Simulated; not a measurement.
# TmZn (Pm-3m): from the cell to its phonons, part 2 of 2

Wanted: phonon frequencies of TmZn (Pm-3m) and what follows from them.

DFT PBEsol, scalar-relativistic, plane waves, PAW.

So far. Step 5 (The orders compared): The start carried on is the antiferromagnetic, q = (0.5, 0.5, 0.5) one. Step 7 (Relaxing to small forces for the phonons): The forces vanish by symmetry and the pressure is 0.000 GPa, within the tolerances set. The cell now holds 21.57 Å³/atom. The relaxed cell has a = 3.507 Å (conventional setting).

In doubt: a part-filled 4f shell, where there is one, can sit in one of many states, so energies may not be the lowest and differences between runs may mislead; derivatives with an open 4f shell can jump between states, which bears on forces and vibrations.

**8. Linear response at the zone centre**

The zone centre comes first: it holds the modes that light can see, as far as symmetry allows. No field response is asked, since the mesh shows no gap.

Contents of input.yaml:

```yaml
crystal:
  lattice:
    - [3.5073781032, 3.5073781032, 0.0]
    - [3.5073781032, 0.0, 3.5073781032]
    - [3.5073781032, 0.0, -3.5073781032]
  atoms:
    - { symbol: Tm, position: [0.0, 0.0, 0.0], spin: 1.46 }
    - { symbol: Tm, position: [0.0, 0.5, 0.5], spin: -1.46 }
    - { symbol: Zn, position: [0.5, 0.25, 0.75] }
    - { symbol: Zn, position: [0.5, 0.75, 0.25] }
kpoints:
  mp_grid: { grid: [12, 12, 12] }
hamiltonian:
  xc: pbesol
scf:
  occupations: { method: gaussian, width: 0.15 }
output:
  eigenvalues: true
  populations: true
magnetization:
  spin_polarized: true
phonons:
  method: dfpt
```

Run with:

```sh
> dft run input.yaml --threads 8 --pin off --max-ram 14336MiB --backend cpu --events-out ev --progress --plain --runs-dir out
```

Numbers of over 12 decimals in the logs are rounded to 6 here.

What it wrote:

```text
[...]
zone centre: on kpoints.mp_grid the ground state, and the responses unless they are solved on pairs of k-points, stand on 163 of the mesh's 1728 k-points, reduced under 8 symmetry operations, with k and −k counted as one. Each operation leaves every solved displacement unchanged or reverses it
[...]
Crystal: 4 atoms, lattice volume = 86.293 Å³
Basis set: ecut = 420 eV, 1687 PW (Γ), exchange–correlation on 72×72×72 points (8 copies of the dense FFT grid, shifted against one another)
Bands: 44, of which v1, the nominal top of the filled ones, is band 35 counted from 1 (34 counted from 0)
Symmetry: 48 space group operations
[...]
k-points: 72 of 1728
[...]
Starting moments: Σ|m| = 2.92 μB on 2 of 4 sites
[...]
SCF 1 converged in 14 iterations: F = -32154.213131 eV  dr2 = 1.59e-10
[...]
Symmetry: 24 space group operations
k-points: 98 of 1728
[...]
SCF 2 converged in 6 iterations: F = -32154.213847 eV  dr2 = 1.07e-8
k-points: 163 of 1728 (irreducible under 8 space group operations, time reversal used)
Stability of the state it starts from, as read at its close in the collinear treatment: not read negative (Ritz values of 1 − χ₀K, real part plus size of imaginary part, from 0.43 to 0.67, by its mixing steps under the symmetry group of the SCF that read it); its run was given moments
[...]
SCF iter   9: F=-32154.213131 eV  HF=-32154.213131 eV  |F-HF|=7.28e-12  |Δ(HF+E_count)|=  3.64e-12  Δρ=1.04e-8 (↑1.04e-8 ↓1.04e-8)  dr2=3.57e-13  dr2_m=2.81e-14  M=0.000 μB ∫|m|=2.696 μB  ethr=1.00e-12  ⟨swp⟩=6.2  Hψ=41105  notcnv=0
SCF 3 converged in 9 iterations: F = -32154.213131 eV  dr2 = 3.57e-13
DFPT response loops at Γ: preconditioner auto → Kerker (q_TF=auto, 2.635 Å⁻¹) (partly filled bands, converged f_vac=0.000); β = 1.00, the filter's whole step (`scf.mixing.beta` (0.30) is not read by the response loops under this deck's `scf.mixing.preconditioner`; to damp them name `kerker` or `kerker_dos`, under which they read `scf.mixing.beta`, and type it under 1.00, their step now; both keys bind the ground state too); Broyden in place of MSR1
SCF converged after 9 iterations
Magnetization: 0.0000 μB (35.0000 up, 35.0000 down)
Absolute magnetization: 2.6921 μB (∫|ρ↑−ρ↓|, with the PAW one-centre terms)
[...]
Per-site moments (μB) at R_I (Å): [(1.329227, 1.252960), (-1.329227, 1.252960), (3.08117699469903e-16, 1.252960), (-3.0811769946990296e-16, 1.252960)]
Free energy (F): -32154.213131 eV
[...]
Internal energy: -32154.013292 eV  (E = F + TS)
E sigma→0 (E₀):  -32154.113211 eV
Entropy (-TS):   -0.199838 eV (-49.960 meV/atom)
Fermi energy:    12.351036 eV
[...]
--- Band table (eV; the first three rows and the last of 326) ---
  k-point 0 ↑: bands = [... 31 lower, 12.0031, 12.0031, 12.3250, 12.3250, 12.3250, 12.8012, 13.1351, 13.1351, ... 5 higher]
  k-point 1 ↑: bands = [... 31 lower, 12.0038, 12.0038, 12.3251, 12.3274, 12.3274, 13.0842, 13.1286, 13.1286, ... 5 higher]
  k-point 2 ↑: bands = [... 31 lower, 12.0057, 12.0057, 12.3252, 12.3349, 12.3349, 13.1131, 13.1131, 13.8000, ... 5 higher]
  k-point 162 ↓: bands = [... 31 lower, 12.0542, 12.0761, 12.0761, 12.3067, 12.6690, 12.6690, 12.9218, 13.7271, ... 5 higher]
--- Phonons (Γ-DFPT): 3 representative perturbations + reference, on 163 of 1728 k-points (Σ response iterations 9) ---
  k mesh reduced under 8 symmetry operations, with k and −k counted as one. Each operation leaves every solved displacement unchanged or reverses it
  ASR residual: 2.499e-5 → 0.000e0 eV/Å²; symmetrization residual: 1.393e-6 eV/Å²
  ASR residual per site (eV/Å²): 2.50e-5 1.53e-5 1.94e-5 1.94e-5
  Γ frequencies (cm⁻¹): 0.00 0.00 0.00 100.65 100.65 100.65 104.21 104.21 104.21 139.35 139.35 139.35
  non-analytic LO–TO correction: not included (Born effective charges unavailable; polar crystals: no LO–TO splitting at Γ)
--- Löwdin populations: 4 sites ---
  site symbol       q [e]    m [muB]
     0     Tm     23.9571     1.3054
     1     Tm     23.9571    -1.3054
     2     Zn     10.8031    -0.0000
     3     Zn     10.8031    -0.0000
  spilling = 0.006851 (of n_electrons = 70.000000)
```

Elapsed: 97 s, on 8 threads of Arm Neoverse V2, shared host; peak memory 3.5 GiB; 12 min of CPU time.

In the SCF lines HF is the Harris–Foulkes energy and dr2 the Hartree energy of the density residual, in eV; the loop may stop once dr2 is under the threshold and the program's other checks hold. Hψ counts applications of the Hamiltonian.

This step gave:

```
site moments                                            : 1.329, -1.329, 3.08e-16, -3.08e-16 μB
sum-rule residual before enforcement                    : 2.50e-5 eV/Å²
highest optical mode at the zone centre (no LO-TO term) : 139.3 cm⁻¹
lowest optical zone-centre mode                         : 100.7 cm⁻¹
```

Patterns of degenerate modes are one choice out of their space. Modes at Γ, with each element's share of the kinetic energy:

| mode | frequency (cm⁻¹) | Tm % | Zn % |
| --- | --- | --- | --- |
| 1 | 0.0 | 72 | 28 |
| 2 | 0.0 | 72 | 28 |
| 3 | 0.0 | 72 | 28 |
| 4 | 100.7 | 0 | 100 |
| 5 | 100.7 | 0 | 100 |
| 6 | 100.7 | 0 | 100 |
| 7 | 104.2 | 100 | 0 |
| 8 | 104.2 | 100 | 0 |
| 9 | 104.2 | 100 | 0 |
| 10 | 139.3 | 28 | 72 |
| 11 | 139.3 | 28 | 72 |
| 12 | 139.3 | 28 | 72 |

Displacements in mode 4 (100.7 cm⁻¹), the largest set to 1:
```
Tm1  0.00  0.00  0.00
Tm2  0.00  0.00  0.00
Zn3  0.07  1.00  0.00
Zn4 -0.07 -1.00  0.00
```

Displacements in mode 9 (104.2 cm⁻¹), the largest set to 1:
```
Tm1  0.00 -0.39 -1.00
Tm2  0.00  0.39  1.00
Zn3  0.00  0.00  0.00
Zn4  0.00  0.00  0.00
```

Before it was imposed, the acoustic sum rule was missed by 2.5e-5 eV/Å². Small misses are needed for a sound result but don't prove that mesh and cutoff are converged. The lowest optical mode is real, 101 cm⁻¹.

**9. Response at finite wavevector**

Stability and thermal properties need the whole zone. Linear response on a 4×4×4 q mesh gives force constants as far as a supercell of that size would.

Changes to input.yaml since step 8:

```diff
@@ -23 +23,8 @@
   method: dfpt
+  qmesh: [4, 4, 4]
+  temperatures: { t_max: 1000, t_step: 50 }
+  qpath:
+    path:
+      - [[0.0, 0.0, 0.0], [0.5, 0.0, 0.0], [1.0, 0.5, 0.5], [0.0, 0.0, 0.0], [1.0, 1.0, 0.0], [0.5, 0.0, 0.0]]
+      - [[1.0, 1.0, 0.0], [1.0, 0.5, 0.5]]
+    npoints: 10
```

What it wrote:

```text
Warning: where an SCF of this run starts from atoms to list the orders of its open shells, Tm (site 0, from 0) starts with 1.50 μB on its 4f shell, in the place of the 1.46 μB that the deck gives it: an open f shell starts with all that it can hold by Hund's first rule. To start from spheres of the given moment, type scf.initial_density.shell_occupations: []
Warning: where an SCF of this run starts from atoms to list the orders of its open shells, Tm (site 1, from 0) starts with -1.50 μB on its 4f shell, in the place of the -1.46 μB that the deck gives it: an open f shell starts with all that it can hold by Hund's first rule. To start from spheres of the given moment, type scf.initial_density.shell_occupations: []
Warning: phonons: the dynamical matrix that this run interpolates holds no multipole term above the dipole-dipole one, and a site of this crystal is no centre of inversion, so its interpolated transverse optical and acoustic branches and sound speeds can stay off near Gamma, and the density of states and the thermodynamics with them. What a run solves at a wave vector of phonons.qpoints, Gamma apart, where the deck admits one, is free of this, and under fd what a larger phonons.supercell samples
Tm: projections on atomic orbitals take those of the free atom [Kr 4d10] 4f13 5s2 5p6 5d0 6s2, of charge +0.00 (hamiltonian.pseudopotentials.projection_atoms); the dataset's partial waves leave at most 2.0e-4 of an orbital's norm unspanned inside its sphere
Engine: dft, aarch64-unknown-linux-gnu
Pseudopotentials: kind: paw
Pseudopotential: Tm, paw, valence charge 23, recommended cutoff 420 eV (normal), Tm.paw
Pseudopotential: Zn, paw, valence charge 12, recommended cutoff 420 eV (normal), Zn.paw
Functional definition: PBEsol
  exchange = pbesol_x
  correlation = pbesol_c
Crystal: 4 atoms, lattice volume = 86.293 Å³
Basis set: ecut = 420 eV, 1687 PW (Γ), exchange–correlation on 72×72×72 points (8 copies of the dense FFT grid, shifted against one another)
Bands: 44, of which v1, the nominal top of the filled ones, is band 35 counted from 1 (34 counted from 0)
Symmetry: 48 space group operations
Space group: Fm-3m (ITA 225), of the structure as read, at distance tolerance 4.4e-5 Å
Magnetic group: BNS 225.121 (UNI 1623), of the structure as read, at distance tolerance 4.4e-5 Å
k-points: 72 of 1728
Non-local potential: Tm, projectors of the file, l = 0: 3, l = 1: 2, l = 2: 2, l = 3: 3
Non-local potential: Zn, projectors of the file, l = 0: 2, l = 1: 2, l = 2: 3, l = 3: 1
PAW form: soft (Blöchl's): semilocal exchange-correlation on the pseudo side does not see the compensation charge
PAW frozen core: Tm, regenerated for the run's functional, and the local potential with it (the file was generated under x = pbe(κ = 0.804, μ = 0.219515), c = pbe(β = 0.066725))
[...]
SCF 2 converged in 6 iterations: F = -32154.213847 eV  dr2 = 1.07e-8
Stability of the state it starts from, as read at its close in the collinear treatment: not read negative (Ritz values of 1 − χ₀K, real part plus size of imaginary part, from 0.43 to 0.67, by its mixing steps under the symmetry group of the SCF that read it); its run was given moments
[...]
eigensolver tolerance schedule: the retry pair's looser diagonalisation over-reported the residual by 23763.51 of it (diagonalisation noise at 0.11 of the residual, at the tolerance the schedule requests for it); recorded, not acted on — ethr = c·dr2/N_el stays at c = 1.0e-1
[...]
spin=Collinear: Kerker preconditioning applied to the charge; magnetization (m = ρ↑ − ρ↓) channel mixes plain (no charge-response kernel on spin).
[...]
SCF 3 converged in 9 iterations: F = -32154.213131 eV  dr2 = 9.59e-13
the translation (0, 0.5, 0.5) carries every atom to within crystal.symmetry.tolerance of an atom of its element with the starting moment reversed, but both spin channels are solved: the run starts from a saved state that isn't shown to keep it, or this solve from the single point that its walk made first
[...]
eigensolver tolerance schedule: the retry pair's looser diagonalisation over-reported the residual by 204151.37 of it (diagonalisation noise at an unbounded share of the residual, at the tolerance the schedule requests for it); recorded, not acted on — ethr = c·dr2/N_el stays at c = 1.0e-1
spin=Collinear: Kerker preconditioning applied to the charge; magnetization (m = ρ↑ − ρ↓) channel mixes plain (no charge-response kernel on spin).
[...]
SCF 4 converged in 8 iterations: F = -32154.213131 eV  dr2 = 6.71e-12
phonons: the bands overlap, so this run is a metal and interpolates without the dipole-dipole term. If the crystal is really an insulator or semiconductor, its LO-TO splitting is missing
NSCF: frozen V_eff on 72 k-points
NSCF: frozen V_eff on 163 k-points
DFPT response loops at q = (0, 0, 0) (fractional): preconditioner auto → Kerker (q_TF=auto, 2.635 Å⁻¹) (partly filled bands, converged f_vac=0.000); β = 1.00, the filter's whole step (`scf.mixing.beta` (0.30) is not read by the response loops under this deck's `scf.mixing.preconditioner`; to damp them name `kerker` or `kerker_dos`, under which they read `scf.mixing.beta`, and type it under 1.00, their step now; both keys bind the ground state too); Broyden in place of MSR1
NSCF: frozen V_eff on 1872 k-points
DFPT response loops at q = (0, 0, 0.25) (fractional): mixed as the last ones told, above
phonons.qmesh, q = [0.0000, 0.0000, 0.2500]: its response loops start from zero, take more passes and end by a threshold: the memory limit or budget leaves too little room for the subspace of the ground state's own states beside the solves, or none could be made (phonons.method)
NSCF: frozen V_eff on 952 k-points
DFPT response loops at q = (0, 0, -0.5) (fractional): mixed as the last ones told, above
NSCF: frozen V_eff on 1872 k-points
DFPT response loops at q = (0, 0.25, 0.25) (fractional): mixed as the last ones told, above
phonons.qmesh, q = [0.0000, 0.2500, 0.2500]: its response loops start from zero, take more passes and end by a threshold: the memory limit or budget leaves too little room for the subspace of the ground state's own states beside the solves, or none could be made (phonons.method)
```

Run time: 1.6 h. Hardware: 8 threads; peak memory 10 GiB.

The run was cut off at the time limit after its SCF cycle had converged; no result of it is taken.

The program's message: “Warning: rende”

**10. Results**

```json
{
  "space group after relaxation (within 0.01 Å)": "Pm-3m",
  "volume per atom": "21.6 Å³",
  "electronic character": "no gap on this mesh",
  "highest optical mode at the zone centre (no LO-TO term)": "139 cm⁻¹",
  "lowest optical zone-centre mode": "101 cm⁻¹",
  "imaginary modes at Γ (the only wavevector solved)": "none",
  "net magnetic moment of the cell as run": "0 μB"
}
```

**Reading.** No mode at the zone centre of the cell as run is imaginary. The optical modes at Γ span 101 to 139 cm⁻¹. The dispersion run was stopped at a limit of time or memory. The highest mode in this list at Γ, 139.3 cm⁻¹, is mostly motion of Zn (72 % of the kinetic energy). The magnetic order is imposed (antiferromagnetic, q = (0.5, 0.5, 0.5), in the reciprocal basis of the primitive cell) and the runs use its cell of 4 atoms, a multiple of the chemical cell, so that Γ here also holds zone-boundary modes of the chemical cell; it can lower the symmetry of the database entry. The magnetic state is the one that the run reached from its starting moments; a lower one was not ruled out. With no gap, or one that is small against the smearing, the frequencies hang on the k mesh and the smearing, most of all near Kohn anomalies. The 4f shell is treated without a U, so valence and screening may be off. Spin-orbit coupling is left out, which can matter for the heavy elements here. These are harmonic frequencies at zero temperature: anharmonic shifts, linewidths and thermal expansion are left out.

[Logs are printed without paths, hosts, clocks, repeated set-up lines and the standing remarks that a program may print on its own settings, such as how far it seeks lower states.]

[Hosts, paths, dates, database ids (printed as entryN), source tags and the programs' standing remarks are cut or masked in the printed files.]
